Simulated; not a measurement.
**What other settings do to the phonons of HfC (Fm-3m)**

Aim: a phonon run on HfC (Fm-3m) at the usual settings, then tests of other inputs against it.

Program: an electronic-structure code. Level of theory: DFT PBEsol, scalar-relativistic, plane waves, PAW; PAW set soft_1. Results are calculated unless marked as measured.

Report form: the programs' logs are mostly left out.

The database entry behind the starting cell differs from later determinations by our own check (about 0.2 % long), so it need not match the best structure at ambient conditions.

### 1. The starting structure

Symmetry: Fm-3m, No. 225, cubic system. The conventional cell has a = 4.607 Å, b = 4.607 Å, c = 4.607 Å, α = 90.00°, β = 90.00°, γ = 90.00°. Nearest to Hf lie 6 C at 2.30 Å. C has 6 Hf at 2.30 Å nearest. Farther neighbours are not listed.

### 2. Linear response at the zone centre

The cell comes from relaxations at this level that are not shown. The zone centre comes first: it holds the modes that light can see, as far as symmetry allows. No field response is asked, since the mesh shows no gap.

File input.yaml:

```yaml
crystal:
  lattice:
    - [0.0, 2.3035800805, 2.3035800805]
    - [2.3035800805, 0.0, 2.3035800805]
    - [2.3035800805, 2.3035800805, 0.0]
  atoms:
    - { symbol: Hf, position: [0.5, 0.5, 0.5] }
    - { symbol: C, position: [0.0, 0.0, 0.0] }
kpoints:
  mp_grid: { grid: [16, 16, 16] }
hamiltonian:
  xc: pbesol
  pseudopotentials: { kind: paw, paw: { folder: soft_1 }, xc_functional: pbe }
scf:
  occupations: { method: methfessel_paxton, width: 0.2 }
output:
  eigenvalues: true
phonons:
  method: dfpt
```

Started as:

```console
$ dft run input.yaml --threads 4 --pin off --max-ram 10240MiB --backend cpu --events-out ev --progress --plain --runs-dir out
```

It took 12 s on 4 threads of Arm Neoverse V2, shared host; peak memory 0.78 GiB.

This step gave:

* volume per atom: 12.22 Å³
* gap on the k-mesh: 0 eV
* sum-rule residual before enforcement: 1.77e-5 eV/Å²
* point group: m-3m
* highest optical mode at the zone centre (no LO-TO term): 452.6 cm⁻¹
* lowest optical zone-centre mode: 452.6 cm⁻¹

Patterns of degenerate modes are one choice out of their space. The modes at Γ (shares of kinetic energy by element, %):

| mode | frequency (cm⁻¹) | symmetry | Hf % | C % |
| --- | --- | --- | --- | --- |
| 1 | 0.0 | acoustic | 94 | 6 |
| 2 | 0.0 | acoustic | 94 | 6 |
| 3 | 0.0 | acoustic | 94 | 6 |
| 4 | 452.6 | T1u | 6 | 94 |
| 5 | 452.6 | T1u | 6 | 94 |
| 6 | 452.6 | T1u | 6 | 94 |

Displacements in mode 5 (452.6 cm⁻¹), the largest set to 1:
```
Hf1  0.00 -0.07 -0.03
C2   0.00  1.00  0.43
```

Before it was imposed, the acoustic sum rule was missed by 1.8e-5 eV/Å². Small misses are needed for a sound result but don't prove that mesh and cutoff are converged. The lowest optical mode is real, 453 cm⁻¹.

### 3. Response at finite wavevector

Stability and thermal properties need the whole zone. Linear response on a 4×4×4 q mesh gives force constants as far as a supercell of that size would.

Changes to input.yaml since step 2:

```diff
@@ -19 +19,8 @@
   method: dfpt
+  qmesh: [4, 4, 4]
+  temperatures: { t_max: 1000, t_step: 50 }
+  qpath:
+    path:
+      - [[0.0, 0.0, 0.0], [0.5, 0.0, 0.5], [0.625, 0.25, 0.625]]
+      - [[0.375, 0.375, 0.75], [0.0, 0.0, 0.0], [0.5, 0.5, 0.5], [0.5, 0.25, 0.75], [0.5, 0.0, 0.5]]
+    npoints: 10
```

Wall time 6.4 min (4 threads); peak memory 4.9 GiB.

Numbers from this step:

```
sum-rule residual before enforcement                       : 2.28e-5 eV/Å²
lowest frequency on the path                               : 0 cm⁻¹
highest frequency on the path or at a solved wavevector    : 696.6 cm⁻¹
mean frequency                                             : 365.7 cm⁻¹
Debye temperature (second moment)                          : 784 K
logarithmic mean frequency                                 : 297.3 cm⁻¹
lowest mode on the q mesh (acoustic modes at Γ apart)      : 104.0 cm⁻¹
zero-point energy per atom                                 : 68.01 meV
heat capacity at 300 K                                     : 18.77 J/(mol atoms K)
vibrational entropy at 300 K                               : 19.71 J/(mol atoms K)
edges of the widest gap between branches, on path and mesh : 242.6, 452.6 cm⁻¹
```

Frequencies (cm⁻¹) solved at each irreducible wavevector; negative means imaginary. Frequencies by wavevector, by row:

| q in reciprocal lattice units | star | mode 1 | mode 2 | mode 3 | mode 4 | mode 5 | mode 6 |
| --- | --- | --- | --- | --- | --- | --- | --- |
| 0 0 0 | 1 | 0 | 0 | 0 | 452.6 | 452.6 | 452.6 |
| 0 0 0.25 | 8 | 104 | 104 | 167.8 | 504.4 | 504.4 | 620.2 |
| 0 0 -0.5 | 4 | 137.5 | 137.5 | 242.6 | 559.5 | 559.5 | 696.6 |
| 0 0.25 0.25 | 6 | 112.8 | 112.8 | 164.6 | 478.4 | 478.4 | 625 |
| 0 0.25 -0.5 | 24 | 147.5 | 164.6 | 208.9 | 532.1 | 580.4 | 634.7 |
| 0 0.25 -0.25 | 12 | 135.5 | 150.6 | 209.1 | 541.8 | 567.8 | 664.2 |
| 0 -0.5 -0.5 | 3 | 154.3 | 154.3 | 197.5 | 503.7 | 503.7 | 582.9 |
| 0.25 -0.5 -0.25 | 6 | 179.8 | 179.8 | 183.6 | 562.3 | 562.3 | 627.5 |

Symmetry leaves 8 wavevectors to solve. The lowest mode among them, the acoustic zeros apart, lies at q = (0, 0, 0.25) and is real, 104 cm⁻¹.

### 4. Test: a path without a q mesh

The change under test: a path without a q mesh. Against the base run the input also has a cap on SCF iterations.

This step: DFT PBEsol, scalar-relativistic, plane waves, PAW.

input.yaml, the sections that differ from step 3:

```yaml
scf:
  occupations: { method: methfessel_paxton, width: 0.2 }
  max_iter: 50
phonons:
  method: dfpt
  qpath: { path: [[0, 0, 0], [0.5, 0, 0]], npoints: 10 }
# crystal, kpoints, hamiltonian, output: as in step 3
```

Wall time 0.01 s (4 threads); peak memory 0.035 GiB.

The program refused the input before any cycle.

The program's message: “Error: invalid value for `phonons.qpath`: set with method: dfpt but no qmesh — the dispersion is interpolated from the force constants that qmesh's solves give; without qmesh the run has at most the z …”

The fault put into the input: a path without a q mesh.

### 5. Test: Methfessel-Paxton smearing 0.05 eV

The change under test: Methfessel-Paxton smearing 0.05 eV. Smearing changes how the states near the Fermi level or the gap screen a displacement. Against the base run the input also has a 2×2×2 q mesh.

This step: DFT PBEsol, scalar-relativistic, plane waves, PAW; PAW set soft_1.

input.yaml, the sections that differ from step 4:

```yaml
scf:
  occupations: { method: methfessel_paxton, width: 0.05 }
phonons:
  method: dfpt
  qmesh: [2, 2, 2]
  temperatures: { t_max: 1000, t_step: 50 }
  qpath:
    path:
      - [[0.0, 0.0, 0.0], [0.5, 0.0, 0.5], [0.625, 0.25, 0.625]]
      - [[0.375, 0.375, 0.75], [0.0, 0.0, 0.0], [0.5, 0.5, 0.5], [0.5, 0.25, 0.75], [0.5, 0.0, 0.5]]
    npoints: 10
# crystal, kpoints, hamiltonian, output: as in step 4
```

Run time: 54 s. Hardware: 4 threads; peak memory 1.6 GiB; 3.5 min of CPU time.

Numbers from this step:

```yaml
sum_rule_residual_before_enforcement: 3.03e-5 eV/Å²
mean_frequency: 361.9 cm⁻¹
debye_temperature_second_moment: 772 K
logarithmic_mean_frequency: 297.1 cm⁻¹
highest_optical_mode_at_the_zone_centre_no_lo_to_term: 454.3 cm⁻¹
lowest_optical_zone_centre_mode: 454.3 cm⁻¹
lowest_mode_on_the_q_mesh_acoustic_modes_at_gamma_apart: 137.6 cm⁻¹
zero_point_energy_per_atom: 67.3 meV
heat_capacity_at_300_k: 18.88 J/(mol atoms K)
vibrational_entropy_at_300_k: 19.64 J/(mol atoms K)
edges_of_the_widest_gap_between_branches_on_path_and_mesh: 242.5, 454.3 cm⁻¹
```

Frequencies (cm⁻¹) solved at each irreducible wavevector; negative means imaginary. Frequencies by wavevector, by row:

| q in reciprocal lattice units | star | mode 1 | mode 2 | mode 3 | mode 4 | mode 5 | mode 6 |
| --- | --- | --- | --- | --- | --- | --- | --- |
| 0 0 0 | 1 | 0 | 0 | 0 | 454.3 | 454.3 | 454.3 |
| 0 0 -0.5 | 4 | 137.6 | 137.6 | 242.5 | 559.5 | 559.5 | 696.6 |
| 0 -0.5 -0.5 | 3 | 155 | 155 | 197.6 | 506.7 | 506.7 | 586.5 |

Patterns of degenerate modes are one choice out of their space. The modes at Γ (shares of kinetic energy by element, %):

| mode | frequency (cm⁻¹) | symmetry | Hf % | C % |
| --- | --- | --- | --- | --- |
| 1 | 0.0 | acoustic | 94 | 6 |
| 2 | 0.0 | acoustic | 94 | 6 |
| 3 | 0.0 | acoustic | 94 | 6 |
| 4 | 454.3 | T1u | 6 | 94 |
| 5 | 454.3 | T1u | 6 | 94 |
| 6 | 454.3 | T1u | 6 | 94 |

With Methfessel-Paxton smearing 0.05 eV the modes at Γ move by up to 1.7 cm⁻¹.

### 6. Test: symmetry off

The change under test: symmetry off. The result should not change, only the cost. Against the base run the input also has no q mesh.

input.yaml, the sections that differ from step 5:

```yaml
crystal:
  lattice:
    - [0.0, 2.3035800805, 2.3035800805]
    - [2.3035800805, 0.0, 2.3035800805]
    - [2.3035800805, 2.3035800805, 0.0]
  atoms:
    - { symbol: Hf, position: [0.5, 0.5, 0.5] }
    - { symbol: C, position: [0.0, 0.0, 0.0] }
  symmetry: { detect: false }
scf:
  occupations: { method: methfessel_paxton, width: 0.2 }
phonons:
  method: dfpt
# kpoints, hamiltonian, output: as in step 5
```

It took 2.6 min on 4 threads; peak memory 3 GiB.

Numbers from this step:

- sum-rule residual before enforcement: 1.82e-5 eV/Å²
- highest optical mode at the zone centre (no LO-TO term): 452.6 cm⁻¹
- lowest optical zone-centre mode: 452.6 cm⁻¹

Patterns of degenerate modes are one choice out of their space. Modes at Γ, with each element's share of the kinetic energy:

(Unchanged from step 2.)

With symmetry off the modes at Γ move by less than 0.1 cm⁻¹.

### 7. Summary of results

| Item | Value |
| --- | --- |
| highest optical mode at the zone centre (no LO-TO term), base | 453 cm⁻¹ |
| lowest optical zone-centre mode, base | 453 cm⁻¹ |
| highest optical mode at the zone centre (no LO-TO term), Methfessel-Paxton smearing 0.05 eV | 454 cm⁻¹ |
| lowest optical zone-centre mode, Methfessel-Paxton smearing 0.05 eV | 454 cm⁻¹ |
| highest optical mode at the zone centre (no LO-TO term), symmetry off | 453 cm⁻¹ |
| lowest optical zone-centre mode, symmetry off | 453 cm⁻¹ |

Of the tests that ran, the largest move (1.7 cm⁻¹) comes with Methfessel-Paxton smearing 0.05 eV. With a path without a q mesh the run was refused at the start: a path without a q mesh. With Methfessel-Paxton smearing 0.05 eV the modes at Γ move by up to 1.7 cm⁻¹. With symmetry off the modes at Γ move by less than 0.1 cm⁻¹. With no gap, or one that is small against the smearing, the frequencies hang on the k mesh and the smearing, most of all near Kohn anomalies. Spin-orbit coupling is left out, which can matter for the heavy elements here. The PAW files were made for PBE and serve the other functionals too. These are harmonic frequencies at zero temperature: anharmonic shifts, linewidths and thermal expansion are left out.

[Logs are printed without paths, hosts, clocks, repeated set-up lines and the standing remarks that a program may print on its own settings, such as how far it seeks lower states.]

[Hosts, paths, dates, database ids (printed as entryN), source tags and the programs' standing remarks are cut or masked in the printed files.]
